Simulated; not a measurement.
**ZnCl2 (model structure): what the settings do to the optical spectrum**

How far do the settings move the optical read-outs of ZnCl2 (model structure)? The cell was made here by substitution or stacking, whether or not such a phase is known.

Main program and level: unnamed code; DFT, PBE, plane-wave PAW, default files, scalar-relativistic, independent-particle optical response without local fields.

## 1. Starting point

The cell holds 3 atoms: 1 Zn and 2 Cl. Its edges and angles: a = 3.631 Å, b = 3.631 Å, c = 29.289 Å, α = 90.0°, β = 90.0°, γ = 60.0°. All Cd replaced by Zn in a single layer of CdCl2. Vacuum lies along c. The height across the vacuum is the one that the program set for its solve, not the one typed.

## 2. Relaxation

Spectra hang on bond lengths, so the cell is first brought to its minimum.

This step: DFT, PBE, plane-wave PAW, default files, scalar-relativistic, relaxation.

File input.yaml:

```yaml
crystal:
  lattice:
    - [3.63094828, 0.0, 0.0]
    - [1.81547414, 3.14449344, 0.0]
    - [0.0, 0.0, 18.91]
  atoms:
    - { symbol: Zn, position: [0.66666667, 0.66666667, 0.5] }
    - { symbol: Cl, position: [0.0, 0.0, 0.5725656] }
    - { symbol: Cl, position: [0.33333333, 0.33333333, 0.4274344] }
  periodic: [true, true, false]
kpoints:
  mp_grid: { grid: [8, 8, 1] }
scf:
  occupations: { method: fermi_dirac, width: 0.05 }
hamiltonian:
  xc: pbe
  pseudopotentials: { kind: paw }
output:
  forces: true
  stress: true
relax:
  f_tol: 0.02
  max_steps: 50
  cell: {}
```

Command:

```bash
$ dft run input.yaml --threads 4 --pin off --max-ram 8192MiB --backend cpu --events-out ev --progress --plain --runs-dir out
```

Numbers of over 12 decimals in the logs are rounded to 6 here.

The log of the run:

```text
[...]
F+E_penalty+E_count = -5481.28737651 eV   max|allowed force component| = 1.114e-2 eV/Å   (the final SCF, on the basis selected at the relaxed cell)
  cell:  # Å, volume = 329.6441 Å³
    - [3.605007, 0, 0]
    - [1.802503, 3.122027, 0]
    - [0, 0, 29.288861984]
  atoms:
    - { symbol: Zn, position: [0.666667, 0.666667, 0.322819] }
    - { symbol: Cl, position: [1.5109444017439869e-19, 0, 0.369417] }
    - { symbol: Cl, position: [0.333333, 0.333333, 0.276221] }
[key lines of the parts left out:]
SCF converged after 6 iterations
Free energy (F): -5481.287377 eV
Fermi energy:    -5.596308 eV
P = ½ c Tr σ = -0.0369 N/m
```

Elapsed: 4.3 s, on 4 threads of Intel Xeon Platinum 8488C (Sapphire Rapids), shared host; peak memory 0.65 GiB; 14 s of CPU time.

With the open boundary the program solves in a cell lengthened to 29.3 Å along the normal; volumes below are of that cell.

Relaxation path:

```
step  energy less that of the first step (eV)  largest force component (eV/Å)  volume (Å³)
   1                                   0.0000                          0.1119       334.41
   2                                  -0.0035                          0.0101       332.34
   3                                  -0.0046                          0.0110       329.64
  4*                                  -0.0044                          0.0111       329.64
```

Relaxation steps marked * repeat the geometry before them on a plane-wave basis chosen anew for their cell, so energy and pressure can jump there.

The run keeps the 12 symmetry operations that it works with, so distortions that break them were not tested.

```
cell as run  before  after  change
      a (Å)   3.631  3.605  -0.7 %
      b (Å)   3.631  3.605  -0.7 %
```

The relaxed structure:

```
Zn Cl
1.0
     3.60501    0.00000    0.00000
     1.80250    3.12203    0.00000
     0.00000    0.00000   29.28886
Zn Cl
1 2
Direct
  0.66667 0.66667 0.32282
  0.00000 0.00000 0.36942
  0.33333 0.33333 0.27622
```

The relaxation ends with a largest force component of 0.011 eV/Å.

## 3. Spectrum

The spectrum is a sum over vertical transitions between filled and empty bands at the fixed density, so many empty bands are needed.

This step: DFT, PBE, plane-wave PAW, default files, scalar-relativistic, independent-particle optical response without local fields.

File input.yaml:

```yaml
crystal:
  lattice:
    - [3.605006651, 0.0, 0.0]
    - [1.8025033255, 3.1220273406, 0.0]
    - [0.0, 0.0, 17.73]
  atoms:
    - { symbol: Zn, position: [0.6666666667, 0.6666666667, 0.5] }
    - { symbol: Cl, position: [0.0, 0.0, 0.5769770589] }
    - { symbol: Cl, position: [0.3333333333, 0.3333333333, 0.4230229411] }
kpoints:
  mp_grid: { grid: [9, 9, 1] }
scf:
  occupations: { method: fixed }
hamiltonian:
  xc: pbe
  pseudopotentials: { kind: paw }
output:
  optics:
    e_range: [0, 20]
    de: 0.05
    sigma: 0.15
    nscf_kmesh: { grid: [15, 15, 1] }
    bands: { spectra_wanted_up_to: 20 }
```

The log of the run:

```text
[...]
Crystal: 3 atoms, lattice volume = 199.550 Å³
Basis set: ecut = 420 eV, 3875 PW (Γ)
Bands: 17, of which v1, the nominal top of the filled ones, is band 13 counted from 1 (12 counted from 0)
[...]
k-points: 12 of 81
[...]
SCF 1 converged in 10 iterations: F = -5481.287422 eV  dr2 = 1.08e-12
[...]
SCF converged after 10 iterations
Free energy (F): -5481.287422 eV
[...]
Fermi energy:    -4.400291 eV
[...]
(head of the table of spectra)
# eps_inf(xx yy zz) = 2.018453 2.018453 1.895671
# eps_inf_bands = all
# eps_inf_summed_bands(xx yy zz) = 2.000884 2.000884 1.878094
# eps_inf_completed(xx yy zz) = 2.018453 2.018453 1.895671
# k_sum = mesh_cells
# eps2_relative_error = 0.0005
# eps_inf_relative_error = 0.0040
# f_sum_n_eff(xx yy zz) = 14.353354 14.353354 14.344871 of n_electrons = 26.000000
# f_sum_n_eff_momentum_only(xx yy zz) = 18.419682 18.419682 18.311830
# n_bands = 68
# n_bands_set_by = photon_energy
# valid_up_to_ev = 26.065744
# evaluated_top_ev = 43.600000
# all_electron_strengths = true
# band_completion = completed
# lanczos_steps = 7
# wanted_up_to_ev = 20.000000
# change_inside_cells = 0.0001 (estimated)
```

Run time: 13 s. Hardware: 4 threads; peak memory 1.1 GiB.

Numbers from this step:

* static polarisability along x: 1.437 Å
* onset (0.5 % absorbance, or the direct gap if higher): 4.736 eV
* strongest absorbance peak: 7.585 eV
* peak absorbance: 18.85 %
* least direct gap on the mesh: 4.479 eV
* bands summed: 68
* spectra valid up to: 26.07 eV
* program's estimate of the k-sum error in Im epsilon: 0.05 %
* electrons in the f-sum: 14.35

The absorbance of the free sheet, E ∥ x or y has structure finer than the step of the table below, so its rows give means over 1 eV, whole bins alone (the curve runs from 0 to 20 eV). Peaks (eV: height): 6.3: 14.9, 7.6: 18.8, 9.2: 13.5, 10.2: 15.7, 11.2: 14.1, 12.7: 10.1.

Table of absorbance of the free sheet, E ∥ x or y by photon energy; means over each step:

```
photon energy (eV)  absorbance of the free sheet, E ∥ x or y (%)
                 3                                             0
                 4                                       0.00551
                 5                                          2.05
                 6                                          7.17
                 7                                          10.5
                 8                                          11.9
                 9                                          9.61
                10                                          12.3
                11                                          11.8
                12                                          8.86
                13                                          8.42
                14                                          6.17
                15                                          5.92
                16                                          4.08
                17                                          4.18
                18                                          3.19
                19                                          3.28
```

## 4. Coarser mesh, 6×6×1

The spectrum is a sum over the zone, so the mesh is the first thing to converge.

input.yaml: that of step 3 with these lines changed.

```diff
@@ -21,3 +21,3 @@
     sigma: 0.15
-    nscf_kmesh: { grid: [15, 15, 1] }
+    nscf_kmesh: { grid: [6, 6, 1] }
     bands: { spectra_wanted_up_to: 20 }
```

The log of the run:

```text
[...]
Crystal: 3 atoms, lattice volume = 199.550 Å³
Basis set: ecut = 420 eV, 3875 PW (Γ)
Bands: 17, of which v1, the nominal top of the filled ones, is band 13 counted from 1 (12 counted from 0)
[...]
k-points: 12 of 81
[...]
SCF 1 converged in 10 iterations: F = -5481.287422 eV  dr2 = 1.08e-12
[...]
SCF converged after 10 iterations
Free energy (F): -5481.287422 eV
[...]
Fermi energy:    -4.400291 eV
[...]
(head of the table of spectra)
# eps_inf(xx yy zz) = 2.018387 2.018387 1.895620
# eps_inf_bands = all
# eps_inf_summed_bands(xx yy zz) = 2.000838 2.000838 1.878089
# eps_inf_completed(xx yy zz) = 2.018387 2.018387 1.895620
# k_sum = mesh_cells
# eps2_relative_error = 0.0009
# eps_inf_relative_error = 0.0041
# f_sum_n_eff(xx yy zz) = 14.356903 14.356903 14.347241 of n_electrons = 26.000000
# f_sum_n_eff_momentum_only(xx yy zz) = 18.419738 18.419738 18.316387
# n_bands = 68
# n_bands_set_by = photon_energy
# valid_up_to_ev = 26.056788
# evaluated_top_ev = 44.200000
# all_electron_strengths = true
# band_completion = completed
# lanczos_steps = 7
# wanted_up_to_ev = 20.000000
# change_inside_cells = 0.0004 (estimated)
```

The job ended after 5.3 s (4 threads; peak memory 0.74 GiB; 19 s of CPU time).

Numbers from this step:

```
spectra valid up to                                 : 26.06 eV
program's estimate of the k-sum error in Im epsilon : 0.09 %
electrons in the f-sum                              : 14.36
```

The absorbance of the free sheet has structure finer than the step of the table below, so its rows give means over 0.5 eV, whole bins alone (the curve runs from 0 to 20 eV). Peaks (eV: height): base run 6.35: 14.9, 7.60: 18.8, 9.25: 13.5, 10.25: 15.7, 11.25: 14.1, 12.65: 10.1; coarser mesh, 6×6×1 6.35: 14.9, 7.60: 18.8, 9.25: 13.5, 10.25: 15.7, 11.25: 14.1, 12.65: 10.1.

The runs together. The absorbance of the free sheet by photon energy; means over each step:

```
photon energy (eV)  base run (%)  coarser mesh, 6×6×1 (%)
               4.0        7.1e-5                   7.2e-5
               4.5         0.131                    0.131
               5.0          2.31                     2.30
               5.5          3.53                     3.53
               6.0          5.57                     5.56
               6.5          12.0                     12.0
               7.0          8.79                     8.79
               7.5          16.1                     16.1
               8.0          11.5                     11.5
               8.5          6.83                     6.83
               9.0          9.58                     9.59
               9.5          10.9                     10.9
              10.0          12.7                     12.7
              10.5          13.0                     13.0
              11.0          11.2                     11.2
              11.5          12.0                     12.0
              12.0          7.97                     7.97
              12.5          9.23                     9.23
              13.0          7.81                     7.81
              13.5          8.03                     8.03
              14.0          5.51                     5.51
              14.5          6.36                     6.37
              15.0          6.28                     6.28
              15.5          4.09                     4.10
              16.0          4.13                     4.13
              16.5          3.92                     3.92
              17.0          4.45                     4.45
              17.5          3.71                     3.71
              18.0          3.06                     3.05
              18.5          3.29                     3.29
              19.0          3.40                     3.40
              19.5          3.06                     3.06
```

The static polarisability stays at 1.44 Å, the least direct gap stays at 4.48 eV, the onset stays at 4.74 eV and the strongest peak stays at 7.58 eV, in 41 % of the base run's time.

## 5. Scissors of 1 eV

The gap is opened by hand; the transitions move up and the static response falls.

input.yaml: that of step 4 with these lines changed.

```diff
@@ -21,3 +21,4 @@
     sigma: 0.15
-    nscf_kmesh: { grid: [6, 6, 1] }
+    scissors: 1.0
+    nscf_kmesh: { grid: [15, 15, 1] }
     bands: { spectra_wanted_up_to: 20 }
```

The log of the run:

```text
[...]
Crystal: 3 atoms, lattice volume = 199.550 Å³
Basis set: ecut = 420 eV, 3875 PW (Γ)
Bands: 17, of which v1, the nominal top of the filled ones, is band 13 counted from 1 (12 counted from 0)
[...]
k-points: 12 of 81
[...]
SCF 1 converged in 10 iterations: F = -5481.287422 eV  dr2 = 1.08e-12
[...]
SCF converged after 10 iterations
Free energy (F): -5481.287422 eV
[...]
Fermi energy:    -4.400291 eV
[...]
(head of the table of spectra)
# eps_inf(xx yy zz) = 1.911153 1.911153 1.807635
# eps_inf_bands = all
# eps_inf_summed_bands(xx yy zz) = 1.892850 1.892850 1.789232
# eps_inf_completed(xx yy zz) = 1.911153 1.911153 1.807635
# k_sum = mesh_cells
# eps2_relative_error = 0.0005
# eps_inf_relative_error = 0.0040
# f_sum_n_eff(xx yy zz) = 14.199157 14.199157 14.176354 of n_electrons = 26.000000
# f_sum_n_eff_momentum_only(xx yy zz) = 18.210671 18.210671 18.098815
# n_bands = 63
# n_bands_set_by = photon_energy
# valid_up_to_ev = 26.135064
# evaluated_top_ev = 43.000000
# all_electron_strengths = true
# band_completion = completed
# lanczos_steps = 7
# wanted_up_to_ev = 20.000000
# change_inside_cells = 0.0001 (estimated)
```

Wall time 12 s (4 threads); peak memory 1 GiB.

Numbers from this step:

| Quantity | Value |
| --- | --- |
| static polarisability along x | 1.286 Å |
| onset (0.5 % absorbance, or the direct gap if higher) | 5.714 eV |
| strongest absorbance peak | 8.584 eV |
| peak absorbance | 20.76 % |
| least direct gap on the mesh | 5.479 eV |
| bands summed | 63 |
| spectra valid up to | 26.14 eV |
| program's estimate of the k-sum error in Im epsilon | 0.05 % |
| electrons in the f-sum | 14.20 |

The absorbance of the free sheet has structure finer than the step of the table below, so its rows give means over 0.5 eV, whole bins alone (the curve runs from 0 to 20 eV). Peaks (eV: height): base run 6.35: 14.9, 7.60: 18.8, 9.25: 13.5, 10.25: 15.7, 11.25: 14.1, 12.65: 10.1; scissors of 1 eV 7.35: 16.9, 8.60: 20.7, 10.25: 14.7, 11.25: 16.9, 12.25: 15.2, 13.65: 10.8.

The runs together. Absorbance of the free sheet against photon energy; means over each step:

```
photon energy (eV)  base run (%)  scissors of 1 eV (%)
               4.0        7.1e-5                     0
               4.5         0.131                     0
               5.0          2.31                8.8e-5
               5.5          3.53                 0.159
               6.0          5.57                  2.75
               6.5          12.0                  4.14
               7.0          8.79                  6.39
               7.5          16.1                  13.6
               8.0          11.5                  9.91
               8.5          6.83                  17.8
               9.0          9.58                  12.7
               9.5          10.9                  7.57
              10.0          12.7                  10.5
              10.5          13.0                  11.9
              11.0          11.2                  13.8
              11.5          12.0                  14.0
              12.0          7.97                  12.0
              12.5          9.23                  12.9
              13.0          7.81                  8.57
              13.5          8.03                  9.89
              14.0          5.51                  8.35
              14.5          6.36                  8.57
              15.0          6.28                  5.88
              15.5          4.09                  6.77
              16.0          4.13                  6.67
              16.5          3.92                  4.35
              17.0          4.45                  4.37
              17.5          3.71                  4.15
              18.0          3.06                  4.70
              18.5          3.29                  3.91
              19.0          3.40                  3.22
              19.5          3.06                  3.47
```

The static polarisability goes from 1.44 to 1.29 Å, the least direct gap goes from 4.48 to 5.48 eV, the onset goes from 4.74 to 5.71 eV and the strongest peak goes from 7.58 to 8.58 eV, at about the same cost.

(Continued in part 2 of 2.)

[Logs are printed without paths, hosts, clocks, repeated set-up lines and the standing remarks that a program may print on its own settings, such as how far it seeks lower states.]

[Hosts, paths, dates, database ids (printed as entryN), source tags and the programs' standing remarks are cut or masked in the printed files.]
